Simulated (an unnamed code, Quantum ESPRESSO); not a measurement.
# K2Te (Fm-3m): zone-centre phonons, part 3 of 3

Aim: the zone-centre modes of K2Te (Fm-3m).

Quantum ESPRESSO 7.5; DFT LDA, scalar-relativistic, plane waves, PseudoDojo norm-conserving pseudopotentials.

So far, mean static dielectric tensor (ions relaxed, fixed cell): step 6 (zone-centre analysis) 5.76.

The database entry behind the starting cell differs from later determinations by our own check (0.1 to 0.3 % short, probably kX units), so it need not match the best structure at ambient conditions.

### Step 10. The same in the unnamed code

The same cell goes through another code at the same cutoff. The files are of one family, but the unnamed code's library holds files of its own making for some heavy elements, so those for Te may differ. Its k mesh is centred on Γ.

This step: DFT LDA, scalar-relativistic, plane waves, norm-conserving pseudopotentials of its library (PseudoDojo's, some remade) (unnamed code).

Contents of input.yaml:

```yaml
crystal:
  lattice:
    - [-3.960432702, 0.0, 3.960432702]
    - [0.0, 3.960432702, 3.960432702]
    - [-3.960432702, 3.960432702, 0.0]
  atoms:
    - { symbol: K, position: [0.75, 0.75, 0.75] }
    - { symbol: K, position: [0.25, 0.25, 0.25] }
    - { symbol: Te, position: [0.0, 0.0, 0.0] }
kpoints:
  mp_grid: { grid: [6, 6, 6] }
hamiltonian:
  xc: lda
  pseudopotentials: { kind: nc, accuracy: standard }
scf:
  occupations: { method: fixed }
output:
  eigenvalues: true
basis:
  ecutwfc: 925.187
phonons:
  method: dfpt
  dielectric: true
  rigid_motions: translations
```

Started as:

```console
dft run input.yaml --threads 4 --pin off --max-ram 8192MiB --backend cpu --events-out ev --progress --plain --runs-dir out
```

Log:

```text
Warning: basis.ecutwfc = 925.187 eV is below the records' recommended 1120 eV, and the density's cutoff is lower with it unless basis.ecutrho_ratio is high enough to keep the records' density cutoff: compare with a run at a higher cutoff
Engine: dft, aarch64-unknown-linux-gnu
Pseudopotentials: kind: nc
Pseudopotential: K, nc, valence charge 9, recommended cutoff 979.609905 eV (normal), K.nc.paw (PseudoDojo's, or run here from an input of PseudoDojo's; its table is named by hamiltonian.pseudopotentials.accuracy)
Pseudopotential: Te, nc, valence charge 16, recommended cutoff 1120 eV (normal), Te.nc.paw (PseudoDojo's, or run here from an input of PseudoDojo's; its table is named by hamiltonian.pseudopotentials.accuracy)
Functional definition: SPW92
  exchange = slater_x
  correlation = pw_c
Crystal: 3 atoms, lattice volume = 124.239 Å³
Basis set: ecut = 925.187 eV, 7823 PW (Γ), exchange–correlation on 120×120×120 points (8 copies of the dense FFT grid, shifted against one another)
Bands: 21, of which v1, the nominal top of the filled ones, is band 17 counted from 1 (16 counted from 0)
Symmetry: 48 space group operations
k-points: 46 of 216 (irreducible under 4 space group operations, time reversal used)
Non-local potential: K, projectors of the file, l = 0: 2, l = 1: 2, l = 2: 2
Non-local potential: Te, projectors of the file, l = 0: 3, l = 1: 2, l = 2: 2, l = 3: 2
Initial density: superposition of atomic densities (chi_scale 0.1, normalization cell, long waves kept (reshape's long-wave potential 0.00 eV rms))
Initial wavefunctions: pseudopotential atomic-orbital guess
Functional: x = slater, c = lda
SCF iter   1: F=—  HF=-4477.613828 eV  |F-HF|=—  |Δ(HF+E_count)|=         —  Δρ=3.39e-2  dr2=2.13e0  ethr=3.10e-3  ⟨swp⟩=6.8  Hψ=4465  notcnv=0  defer=71
preconditioner: auto → none  [insulator: Δε(μ)=1.744 eV  Ē_g=13.704 eV  n_scr=14 (ndim 8)  ℏωp=14.9 eV  f_vac=0.022  ε∞_Penn≈2.2]
SCF iter   2: F=—  HF=-4476.756351 eV  |F-HF|=—  |Δ(HF+E_count)|=   8.57e-1  Δρ=8.63e-3  dr2=1.99e-1  ethr=3.10e-3  ⟨swp⟩=4.2  Hψ=2570  notcnv=0  defer=68
SCF iter   3: F=—  HF=-4476.709351 eV  |F-HF|=—  |Δ(HF+E_count)|=   4.70e-2  Δρ=4.10e-3  dr2=2.41e-2  ethr=5.85e-4  ⟨swp⟩=2.8  Hψ=1293  notcnv=0  defer=84
SCF iter   4: F=—  HF=-4476.705997 eV  |F-HF|=—  |Δ(HF+E_count)|=   3.35e-3  Δρ=1.11e-3  dr2=2.40e-3  ethr=7.10e-5  ⟨swp⟩=2.0  Hψ=1118  notcnv=0  defer=87
SCF iter   5: F=—  HF=-4476.705893 eV  |F-HF|=—  |Δ(HF+E_count)|=   1.04e-4  Δρ=2.02e-4  dr2=4.35e-5  ethr=7.05e-6  ⟨swp⟩=3.2  Hψ=1870  notcnv=0  defer=89
SCF iter   6: F=—  HF=-4476.705887 eV  |F-HF|=—  |Δ(HF+E_count)|=   6.06e-6  Δρ=4.00e-5  dr2=1.27e-6  ethr=1.28e-7  ⟨swp⟩=2.3  Hψ=1338  notcnv=0  defer=86
SCF iter   7: F=—  HF=-4476.706099 eV  |F-HF|=—  |Δ(HF+E_count)|=   2.12e-4  Δρ=8.39e-6  dr2=3.36e-8  ethr=3.75e-9  ⟨swp⟩=2.1  Hψ=1751  notcnv=0  defer=78
SCF iter   8: F=—  HF=-4476.706099 eV  |F-HF|=—  |Δ(HF+E_count)|=   3.10e-9  Δρ=9.98e-7  dr2=4.70e-10  ethr=9.89e-11  ⟨swp⟩=2.3  Hψ=1760  notcnv=0  defer=78
SCF iter   9: F=-4476.706099 eV  HF=-4476.706099 eV  |F-HF|=1.82e-12  |Δ(HF+E_count)|=  2.46e-11  Δρ=5.53e-8  dr2=3.38e-12  ethr=1.00e-12  ⟨swp⟩=17.2  Hψ=9612  notcnv=0
SCF 1 converged in 9 iterations: F = -4476.706099 eV  dr2 = 3.38e-12
NSCF: frozen V_eff on 3 k-points
DFPT response loops at Γ: preconditioner auto → none (the input reference at scf.mixing.eps_inf says where Resta's filter doesn't serve); β = 0.50; Broyden in place of MSR1
── the response to a field inside a basis, on 6×6×6 k-points: an SCF that follows is theirs, and a resumed run solves both again ──
Bands: 18, of which v1, the nominal top of the filled ones, is band 17 counted from 1 (16 counted from 0)
k-points: 28 of 216 (irreducible under 12 space group operations)
Initial density: handed on by an earlier stage of this run
Initial wavefunctions: pseudopotential atomic-orbital guess (no wavefunctions were taken with the density)
Eigensolver: Dense (28 Hₖ)
SCF iter   1: F=—  HF=-4476.699696 eV  |F-HF|=—  |Δ(HF+E_count)|=         —  Δρ=1.25e-4  dr2=4.52e-6  ethr=1.00e-1
preconditioner: auto → none  [insulator: Δε(μ)=2.320 eV  Ē_g=12.099 eV  n_scr=14 (ndim 8)  ℏωp=14.9 eV  f_vac=0.164  ε∞_Penn≈2.5]
SCF iter   2: F=—  HF=-4476.699695 eV  |F-HF|=—  |Δ(HF+E_count)|=   1.47e-6  Δρ=5.53e-5  dr2=5.26e-7  ethr=1.33e-8
SCF iter   3: F=-4476.699695 eV  HF=-4476.699695 eV  |F-HF|=6.24e-9  |Δ(HF+E_count)|=   9.53e-9  Δρ=1.23e-5  dr2=3.03e-8  ethr=1.55e-9
SCF 1 converged in 3 iterations: F = -4476.699695 eV  dr2 = 3.03e-8
DFPT response loops at Γ: mixed as the last ones told, above
SCF converged after 9 iterations
Free energy (F): -4476.706099 eV
Harris-Foulkes:  -4476.706099 eV  (|F-HF|=1.82e-12)
Internal energy: -4476.706099 eV  (E = F + TS)
E sigma→0 (E₀):  -4476.706099 eV
Fermi energy:    2.978380 eV
--- Per-component energies (eV) ---
  E_band       = -528.202339
  E_kinetic    = 2102.694057
  E_local      = -4067.666553  (includes V_loc(G=0)·N_el)
  E_nonlocal   = -550.010960
  E_hartree    = 1358.460866
  E_xc         = -997.836094
  E_vxc        = -730.140647  (∫ρ·V_xc dr)
  E_ewald      = -2322.347416
  E_smearing   = -0.000000  (= −TS)
  E_closure    = -0.000000  (closes the sum)
  Σ components = -4476.706099   (vs F -4476.706099, Δ=0.00e0)
--- Band table (eV; the first three rows and the last of 46) ---
  k-point 0: bands = [... 13 lower, -5.7230, 2.8743, 2.8743, 2.8743, 5.1281, 7.8474, 7.8474, 9.7152]
  k-point 1: bands = [... 13 lower, -5.6757, 2.6048, 2.8978, 2.8978, 5.7131, 7.8425, 7.8425, 9.3114]
  k-point 2: bands = [... 13 lower, -5.5831, 2.2773, 2.9445, 2.9445, 6.6338, 7.8921, 7.8921, 8.2360]
  k-point 45: bands = [... 13 lower, -5.4860, 2.0707, 2.9718, 2.9718, 5.9601, 7.2514, 8.8975, 9.6639]
--- Phonons (Γ-DFPT): 2 representative perturbations + reference, on 46 of 216 k-points (Σ response iterations 8) ---
  k mesh reduced under 4 symmetry operations, with k and −k counted as one. Each operation leaves every solved perturbation unchanged. A smaller set is not considered because the run solves the response to a homogeneous field
  ASR residual: 1.465e-4 → 0.000e0 eV/Å²; symmetrization residual: 3.554e-6 eV/Å²
  ASR residual per site (eV/Å²): 1.20e-4 1.20e-4 1.46e-4
  Γ frequencies (cm⁻¹): 0.00 0.00 0.00 114.90 114.90 114.90 117.68 117.68 117.68
  ε∞ (high-frequency dielectric tensor):
        3.611826    -0.000000    -0.000000
       -0.000000     3.611826    -0.000000
       -0.000000    -0.000000     3.611826
  ε⁰ (static dielectric tensor: ions relaxed, cell fixed):
        5.746474     0.000000    -0.000000
        0.000000     5.746474     0.000000
       -0.000000     0.000000     5.746474
  ε⁰ − ε∞ (ionic part):
        2.134647     0.000000    -0.000000
        0.000000     2.134647     0.000000
       -0.000000     0.000000     2.134647
  softest optical mode at Γ: 114.90 cm⁻¹; the repairs (sum rule, projections) moved no ω² at Γ by more than (1.03 cm⁻¹)²
  Born effective charges Z* (e; rows j = field, columns β = displacement):
    site 0:
         0.92869    0.00000   -0.00000
        -0.00000    0.92869    0.00000
         0.00000    0.00000    0.92869
    site 1:
         0.92869    0.00000   -0.00000
        -0.00000    0.92869    0.00000
         0.00000    0.00000    0.92869
    site 2:
        -1.85738   -0.00000    0.00000
         0.00000   -1.85738   -0.00000
        -0.00000   -0.00000   -1.85738
  Z* charge neutrality: 7.931e-4 e pre-enforcement
  solved inside a basis spanned on kpoints, on 6×6×6 k-points, its susceptibility summed on 10×10×10: ε∞ is read to err by 9.1e-3, Z* by 1.8e-2 e (field_mesh: kpoints solves on kpoints); Z* is corrected for what the basis lacks
  optical modes at Γ without the LO–TO term, one row a degenerate level:
      ω (cm⁻¹)  modes    IR ((D/Å)²/amu)
        114.90      3             4.9248
        117.68      3             0.0000
  optical modes at Γ + LO–TO along q̂ = [1.0000, 0.0000, 0.0000]:
      ω (cm⁻¹)  modes    IR ((D/Å)²/amu)
        114.90      2             3.2832
        117.68      3             0.0000
        144.93      1             1.6416
  optical modes at Γ + LO–TO along q̂ = [0.0000, 1.0000, 0.0000]:
      ω (cm⁻¹)  modes    IR ((D/Å)²/amu)
        114.90      2             3.2832
        117.68      3             0.0000
        144.93      1             1.6416
  optical modes at Γ + LO–TO along q̂ = [0.0000, 0.0000, 1.0000]:
      ω (cm⁻¹)  modes    IR ((D/Å)²/amu)
        114.90      2             3.2832
        117.68      3             0.0000
        144.93      1             1.6416
```

The job ended after 60 s (4 threads of Arm Neoverse V2, shared host; peak memory 1.9 GiB).

Read from the output:

| Item | Value |
| --- | --- |
| gap on the k-mesh | 2.150 eV |
| sum-rule residual before enforcement | 1.46e-4 eV/Å² |
| miss of the charge sum rule | 7.93e-4 e |
| estimated error of the dielectric tensor | 0.009097 |
| estimated error of the Born charges | 0.01754 e |
| mean high-frequency dielectric constant | 3.612 |
| largest Born charge in size (third of the trace) | 1.857 e |
| mean static dielectric constant | 5.747 |

Transverse modes. Infrared lines, with heights relative to the strongest:

```csv
position (cm⁻¹),label,"IR intensity ((D/Å)²/amu), degenerate modes summed, relative"
115,T1u,100
118,T2g,0.0
```

### Step 11. The two compared: QE PseudoDojo and the unnamed code, library NC

Numbers from this step:

- root-mean-square difference: 0.04 cm⁻¹
- largest difference: 0.05 cm⁻¹

Frequencies side by side, by row:

```
q (reciprocal lattice)  mode  QE PseudoDojo (cm⁻¹)  unnamed, library NC (cm⁻¹)
                 0 0 0     1                     0                          0
                 0 0 0     2                     0                          0
                 0 0 0     3                     0                          0
                 0 0 0     4                   115                      114.9
                 0 0 0     5                   115                      114.9
                 0 0 0     6                   115                      114.9
                 0 0 0     7                 117.7                      117.7
                 0 0 0     8                 117.7                      117.7
                 0 0 0     9                 117.7                      117.7
```

The two runs side by side. Further quantities:

```
                                                                               quantity  QE PseudoDojo  unnamed, library NC
                                                                                mean ε∞           3.63               3.612
largest Born charge in size (e; the first before, the second after the charge sum rule)           1.86               1.857
```

At the zone centre the largest difference (acoustic modes at Γ apart) is 0.04 % of the highest mode.

### Step 12. Results

```json
{
 "space group after relaxation": "Fm-3m",
 "volume per atom": "41.4 Å³",
 "gap on the k-mesh": "2.15 eV",
 "highest optical zone-centre mode (no LO-TO term)": "117.7 cm⁻¹",
 "lowest optical zone-centre mode": "115.0 cm⁻¹",
 "highest mode moved by the LO-TO term": "144.9 cm⁻¹",
 "mean high-frequency dielectric constant": "3.63",
 "largest Born charge in size (third of the trace)": "1.86 e",
 "mean static dielectric constant": "5.76",
 "imaginary optical modes at the zone centre (no q mesh in this session)": "none",
 "largest difference from the unnamed code, library NC": "0.05 cm⁻¹"
}
```

In words: At the LDA level the optical modes of K2Te (Fm-3m) at the zone centre (no LO-TO term) run from 115 to 118 cm⁻¹. Along the directions run, the highest mode that the macroscopic field moves lies at 145 cm⁻¹. Lattice motion raises the mean dielectric constant from 3.630 to 5.765. The Born charge of K is 0.9276 e against a formal charge of +1, close to the ionic value. Of the 6 optical modes, 3 are infrared active alone and 3 are Raman active alone; inversion symmetry keeps the two sets apart. QE PseudoDojo and the unnamed code, library NC agree to 0.05 cm⁻¹ (0.04 % of the highest mode compared) on all solved modes but the acoustic ones at Γ, without the LO-TO term. These are harmonic frequencies at zero temperature: anharmonic shifts and linewidths and thermal expansion are left out. Spin-orbit coupling is left out, which can matter for the heavy elements here. The relaxation ran at 68 Ry, under the 82 Ry recommended for these files; the stress of so short a basis can leave the cell about one per cent too small. The unnamed code warns that the cutoff lies 17 % under the one recommended for these files; agreement at one cutoff is not convergence. The total energies of the two programs lie far apart, so at least one potential file in the unnamed code's library differs from the published one read by the first program.

[Host names and launcher messages were left out of these logs when they were recorded.]

[Logs are printed without paths, hosts, clocks, repeated set-up lines and the standing remarks that a program may print on its own settings, such as how far it seeks lower states.]

[Hosts, paths, dates, database ids (printed as entryN), source tags and the programs' standing remarks are cut or masked in the printed files.]
